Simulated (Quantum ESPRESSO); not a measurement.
# Phonon transport in AlP (F-43m) with pw.x and phono3py, part 4 of 5

Aim: the lattice thermal conductivity of AlP, from forces on displaced supercells.

Quantum ESPRESSO 7.5; DFT PBE, scalar-relativistic, plane waves, GBRV ultrasoft pseudopotentials.

So far. Step 3 (Relaxation): After the last step pw.x solved the final cell once more on a basis chosen for it, which moves the energy without moving the atoms. Step 4 (Self-consistent run): On a basis chosen for the relaxed cell the pressure is -0.022 GPa, small enough for phonons. The relaxed cell has a = 5.505 Å (conventional setting).

The database entry behind the starting cell differs from later determinations by our own check (0.1 to 0.3 % short, probably kX units), so it need not match the best structure at ambient conditions.

### Step 5. Zone-centre response

In a polar crystal the Born charges and ε∞ give the long-range dipole term that a finite supercell misses. They are those of this k-mesh and were not tested on a denser one; where the gap is small they converge slowly, and the LO modes with them.

The input, ph.in:

```
phonons
&inputph
   prefix = 'x'
   outdir = './tmp'
   fildyn = 'x.dyn'
   tr2_ph = 1.0d-18
   epsil = .true.
/
0.000000000 0.000000000 0.000000000
```

The input, scf.in:

```
&control
   calculation = 'scf'
   prefix = 'x'
   outdir = './tmp'
   pseudo_dir = './pseudo'
   tprnfor = .true.
   tstress = .true.
/
&system
   ibrav = 0
   nat = 2
   ntyp = 2
   ecutwfc = 40.0
   ecutrho = 240.0
   occupations = 'fixed'
   nbnd = 6
/
&electrons
   conv_thr = 1.0d-12
   mixing_beta = 0.7
   electron_maxstep = 100
/
ATOMIC_SPECIES
 Al     26.9815  Al.upf
 P      30.9738  P.upf
CELL_PARAMETERS angstrom
     0.000000000    2.753000000    2.753000000
     2.753000000    0.000000000    2.753000000
     2.753000000    2.753000000    0.000000000
ATOMIC_POSITIONS crystal
 Al     0.000000000   0.000000000   0.000000000
 P      0.250000000   0.250000000   0.250000000
K_POINTS automatic
 8 8 8 0 0 0
```

The run is started by

```sh
OMP_NUM_THREADS=1 mpirun -n 8 ph.x -nk 8 -in ph.in > ph.out
```

What it wrote:

```text
[banner, memory and clock lines left out]
Program PHONON v.7.5

     ./tmp/x.save/

     IMPORTANT: XC functional enforced from input :
     Exchange-correlation= PBE
                           (   1   4   3   4   0   0   0)
     Any further DFT definition will be discarded
     Please, verify this is what you really want

     G-vector sticks info

     Reading collected, re-writing distributed wavefunctions in ./tmp/

     Number and degeneracy of irreps per q-point
       N         xq(1)         xq(2)         xq(3)   N irreps
       1   0.000000000   0.000000000   0.000000000       2
        3   3

     Calculation of q =    0.0000000   0.0000000   0.0000000

     phonons

     bravais-lattice index     =            0
     lattice parameter (alat)  =       7.3573  a.u.
     unit-cell volume          =     281.6082 (a.u.)^3
     number of atoms/cell      =            2
     number of atomic types    =            2
     kinetic-energy cut-off    =      40.0000  Ry
     charge density cut-off    =     240.0000  Ry
     convergence threshold     =      1.0E-18
     beta                      =       0.7000
     number of iterations used =            4
     Exchange-correlation= PBE
                           (   1   4   3   4   0   0   0)

     celldm(1)=    7.35733  celldm(2)=    0.00000  celldm(3)=    0.00000
     celldm(4)=    0.00000  celldm(5)=    0.00000  celldm(6)=    0.00000

     crystal axes: (cart. coord. in units of alat)
               a(1) = (  0.0000  0.7071  0.7071 )
               a(2) = (  0.7071  0.0000  0.7071 )
               a(3) = (  0.7071  0.7071  0.0000 )

     reciprocal axes: (cart. coord. in units 2 pi/alat)
               b(1) = ( -0.7071  0.7071  0.7071 )
               b(2) = (  0.7071 -0.7071  0.7071 )
               b(3) = (  0.7071  0.7071 -0.7071 )

     Atoms inside the unit cell:

     Cartesian axes

     site n.  atom      mass           positions (alat units)
        1  Al     26.9815   tau(    1) = (    0.00000    0.00000    0.00000  )
        2  P      30.9738   tau(    2) = (    0.35355    0.35355    0.35355  )

     Computing dynamical matrix for
                    q = (   0.0000000   0.0000000   0.0000000 )

     25 Sym.Ops. (with q -> -q+G )

     G cutoff =  329.0726  (  17573 G-vectors)     FFT grid: ( 40, 40, 40)
     G cutoff =  219.3817  (   9577 G-vectors)  smooth grid: ( 30, 30, 30)
     number of k points=    29
                       cart. coord. in units 2pi/alat
        k(    1) = (   0.0000000   0.0000000   0.0000000), wk =   0.0039062
        k(    2) = (   0.0883883   0.0883883  -0.0883883), wk =   0.0312500
        k(    3) = (   0.1767767   0.1767767  -0.1767767), wk =   0.0312500
        k(    4) = (   0.2651650   0.2651650  -0.2651650), wk =   0.0312500
        k(    5) = (  -0.3535534  -0.3535534   0.3535534), wk =   0.0156250
        k(    6) = (   0.1767767   0.0000000   0.0000000), wk =   0.0234375
        k(    7) = (   0.2651650   0.0883883  -0.0883883), wk =   0.0937500
        k(    8) = (   0.3535534   0.1767767  -0.1767767), wk =   0.0937500
        k(    9) = (  -0.2651650  -0.4419417   0.4419417), wk =   0.0937500
        k(   10) = (  -0.1767767  -0.3535534   0.3535534), wk =   0.0937500
        k(   11) = (  -0.0883883  -0.2651650   0.2651650), wk =   0.0937500
        k(   12) = (   0.0000000  -0.1767767   0.1767767), wk =   0.0468750
        k(   13) = (   0.3535534   0.0000000   0.0000000), wk =   0.0234375
        k(   14) = (   0.4419417   0.0883883  -0.0883883), wk =   0.0937500
        k(   15) = (  -0.1767767  -0.5303301   0.5303301), wk =   0.0937500
        k(   16) = (  -0.0883883  -0.4419417   0.4419417), wk =   0.0937500
[...]
k(   22) = (   0.3535534   0.1767767   0.0000000), wk =   0.0937500
        k(   23) = (  -0.2651650  -0.4419417   0.6187184), wk =   0.1875000
        k(   24) = (  -0.1767767  -0.3535534   0.5303301), wk =   0.0937500
        k(   25) = (  -0.1767767  -0.5303301   0.7071068), wk =   0.0937500
        k(   26) = (  -0.0883883  -0.4419417   0.6187184), wk =   0.1875000
        k(   27) = (   0.0000000  -0.3535534   0.5303301), wk =   0.0937500
        k(   28) = (  -0.7071068   0.1767767  -0.0000000), wk =   0.0468750
        k(   29) = (  -0.7071068   0.3535534   0.0000000), wk =   0.0234375

     PseudoPot. # 1 for Al read from file:
     ./pseudo/Al.upf
     Pseudo is Ultrasoft + core correction, Zval =  3.0
     Using radial grid of  893 points,  3 beta functions with:
                l(1) =   0
                l(2) =   1
                l(3) =   2
     Q(r) pseudized with  8 coefficients,  rinner =    0.900   0.900   0.900
                                                       0.900   0.900

     PseudoPot. # 2 for P  read from file:
     ./pseudo/P.upf
     Pseudo is Ultrasoft + core correction, Zval =  5.0
     Using radial grid of  903 points,  6 beta functions with:
                l(1) =   0
                l(2) =   0
                l(3) =   1
                l(4) =   1
                l(5) =   2
                l(6) =   2
     Q(r) pseudized with  8 coefficients,  rinner =    1.300   1.300   1.300
                                                       1.300   1.300

     Mode symmetry, T_d (-43m)  point group:

     Electric field:
     Dielectric constant
     Born effective charges as d Force / d E

     Atomic displacements:
     There are    2 irreducible representations

     Representation     1      3 modes -  To be done

     Representation     2      3 modes -  To be done

     Alpha used in Ewald sum =   2.5000

     Electric Fields Calculation

      thresh= 1.000E-02 alpha_mix =  0.700 |ddv_scf|^2 =  2.819E-07

      thresh= 5.310E-05 alpha_mix =  0.700 |ddv_scf|^2 =  2.649E-08

      thresh= 1.628E-05 alpha_mix =  0.700 |ddv_scf|^2 =  7.933E-10

      thresh= 2.817E-06 alpha_mix =  0.700 |ddv_scf|^2 =  3.650E-12

      thresh= 1.910E-07 alpha_mix =  0.700 |ddv_scf|^2 =  3.082E-14

      thresh= 1.756E-08 alpha_mix =  0.700 |ddv_scf|^2 =  6.018E-16

      thresh= 2.453E-09 alpha_mix =  0.700 |ddv_scf|^2 =  1.575E-18

      thresh= 1.255E-10 alpha_mix =  0.700 |ddv_scf|^2 =  1.230E-19

     End of electric fields calculation

          Dielectric constant in cartesian axis

          (       8.373118823       0.000000000       0.000000000 )
          (       0.000000000       8.373118823      -0.000000000 )
          (      -0.000000000      -0.000000000       8.373118823 )

          Effective charges (d Force / dE) in cartesian axis without acoustic sum rule applied (asr)

           atom    1  Al    Mean Z*:        2.23520
      Ex  (        2.23520       -0.00000       -0.00000 )
      Ey  (       -0.00000        2.23520        0.00000 )
      Ez  (        0.00000        0.00000        2.23520 )
           atom    2  P     Mean Z*:       -2.27896
      Ex  (       -2.27896        0.00000        0.00000 )
      Ey  (        0.00000       -2.27896       -0.00000 )
      Ez  (        0.00000       -0.00000       -2.27896 )

          Effective charges Sum: Mean:       -0.04375
             -0.04375        0.00000        0.00000
             -0.00000       -0.04375       -0.00000
              0.00000       -0.00000       -0.04375

          Effective charges (d Force / dE) in cartesian axis with asr applied:
           atom    1  Al    Mean Z*:        2.25708
      E*x (        2.25708       -0.00000       -0.00000 )
      E*y (       -0.00000        2.25708        0.00000 )
      E*z (       -0.00000        0.00000        2.25708 )
           atom    2  P     Mean Z*:       -2.25708
      E*x (       -2.25708        0.00000        0.00000 )
      E*y (        0.00000       -2.25708       -0.00000 )
      E*z (        0.00000       -0.00000       -2.25708 )

     Representation #   1 modes #   1   2   3

     Self-consistent Calculation

      thresh= 1.000E-02 alpha_mix =  0.700 |ddv_scf|^2 =  6.782E-08

      thresh= 2.604E-05 alpha_mix =  0.700 |ddv_scf|^2 =  5.460E-09

      thresh= 7.389E-06 alpha_mix =  0.700 |ddv_scf|^2 =  1.367E-10

      thresh= 1.169E-06 alpha_mix =  0.700 |ddv_scf|^2 =  2.280E-13

      thresh= 4.775E-08 alpha_mix =  0.700 |ddv_scf|^2 =  1.037E-14

      thresh= 1.018E-08 alpha_mix =  0.700 |ddv_scf|^2 =  7.953E-17

      thresh= 8.918E-10 alpha_mix =  0.700 |ddv_scf|^2 =  7.548E-19

     End of self-consistent calculation

     Convergence has been achieved

     Representation #   2 modes #   4   5   6

     Self-consistent Calculation

      thresh= 1.000E-02 alpha_mix =  0.700 |ddv_scf|^2 =  1.223E-08

      thresh= 1.106E-05 alpha_mix =  0.700 |ddv_scf|^2 =  1.037E-09

      thresh= 3.220E-06 alpha_mix =  0.700 |ddv_scf|^2 =  1.337E-11

      thresh= 3.657E-07 alpha_mix =  0.700 |ddv_scf|^2 =  2.551E-13

      thresh= 5.051E-08 alpha_mix =  0.700 |ddv_scf|^2 =  1.058E-14

      thresh= 1.028E-08 alpha_mix =  0.700 |ddv_scf|^2 =  5.528E-17

      thresh= 7.435E-10 alpha_mix =  0.700 |ddv_scf|^2 =  1.656E-18

      thresh= 1.287E-10 alpha_mix =  0.700 |ddv_scf|^2 =  5.341E-20

     End of self-consistent calculation

     Convergence has been achieved

     Number of q in the star =    1
     List of q in the star:
          1   0.000000000   0.000000000   0.000000000

          Dielectric constant in cartesian axis

          (       8.373118823       0.000000000       0.000000000 )
          (       0.000000000       8.373118823      -0.000000000 )
          (      -0.000000000      -0.000000000       8.373118823 )

          Effective charges (d Force / dE) in cartesian axis without acoustic sum rule applied (asr)

           atom    1  Al    Mean Z*:        2.23520
      Ex  (        2.23520       -0.00000       -0.00000 )
      Ey  (       -0.00000        2.23520        0.00000 )
      Ez  (        0.00000        0.00000        2.23520 )
           atom    2  P     Mean Z*:       -2.27896
      Ex  (       -2.27896        0.00000        0.00000 )
      Ey  (        0.00000       -2.27896       -0.00000 )
      Ez  (        0.00000       -0.00000       -2.27896 )

          Effective charges Sum: Mean:       -0.04375
             -0.04375        0.00000        0.00000
             -0.00000       -0.04375       -0.00000
              0.00000       -0.00000       -0.04375

          Effective charges (d Force / dE) in cartesian axis with asr applied:
           atom    1  Al    Mean Z*:        2.25708
      E*x (        2.25708       -0.00000       -0.00000 )
      E*y (       -0.00000        2.25708        0.00000 )
      E*z (       -0.00000        0.00000        2.25708 )
           atom    2  P     Mean Z*:       -2.25708
      E*x (       -2.25708        0.00000        0.00000 )
      E*y (        0.00000       -2.25708       -0.00000 )
      E*z (        0.00000       -0.00000       -2.25708 )

     Diagonalizing the dynamical matrix

     q = (    0.000000000   0.000000000   0.000000000 )

 **************************************************************************
     freq (    1) =      -0.108142 [THz] =      -3.607245 [cm-1]
     freq (    2) =      -0.108142 [THz] =      -3.607245 [cm-1]
     freq (    3) =      -0.108142 [THz] =      -3.607245 [cm-1]
     freq (    4) =      12.796312 [THz] =     426.839022 [cm-1]
     freq (    5) =      12.796312 [THz] =     426.839022 [cm-1]
     freq (    6) =      12.796312 [THz] =     426.839022 [cm-1]
 **************************************************************************

     Mode symmetry, T_d (-43m)  point group:

     freq (   1-   3) =         -3.6  [cm-1]   --> T_2  G_15 P_4   I+R
     freq (   4-   6) =        426.8  [cm-1]   --> T_2  G_15 P_4   I+R
```

Run time: 16 s. Hardware: 8 MPI ranks of Intel Xeon 6975P-C (Granite Rapids), shared host.

Numbers from this step:

| Property | Result |
| --- | --- |
| Γ frequencies | -3.61, -3.61, -3.61, 426.8, 426.8, 426.8 cm⁻¹ (negative: imaginary) |
| Γ symmetry | T_2 G_15 P_4 I+R, T_2 G_15 P_4 I+R, T_2 G_15 P_4 I+R, T_2 G_15 P_4 I+R, T_2 G_15 P_4 I+R, T_2 G_15 P_4 I+R |

ε∞:

```
8.37 0.00 0.00
0.00 8.37 0.00
0.00 0.00 8.37
```

Born charge (rows field, columns displacement), before the sum rule (e), principal values of the symmetric part by kind of site:

```
atom  atoms with these values    low  middle   high   mean
 Al1                        1   2.24    2.24   2.24   2.24
  P2                        1  -2.28   -2.28  -2.28  -2.28
```

In full for P2:

```
-2.28  0.00  0.00
 0.00 -2.28  0.00
 0.00  0.00 -2.28
```

The Born charges sum to zero within 0.044 e; the rest is removed before use. Acoustic frequencies in this log differ from zero by the error of the sum rule, which ph.x does not impose.

(Part 4 of 5 ends here.)

[Logs are printed without paths, hosts, clocks, repeated set-up lines and the standing remarks that a program may print on its own settings, such as how far it seeks lower states.]

[Hosts, paths, dates, database ids (printed as entryN), source tags and the programs' standing remarks are cut or masked in the printed files.]

[A step with changed settings may run another functional than the one named; its input shows which.]

[Of the runs on displaced cells, only some may be shown.]
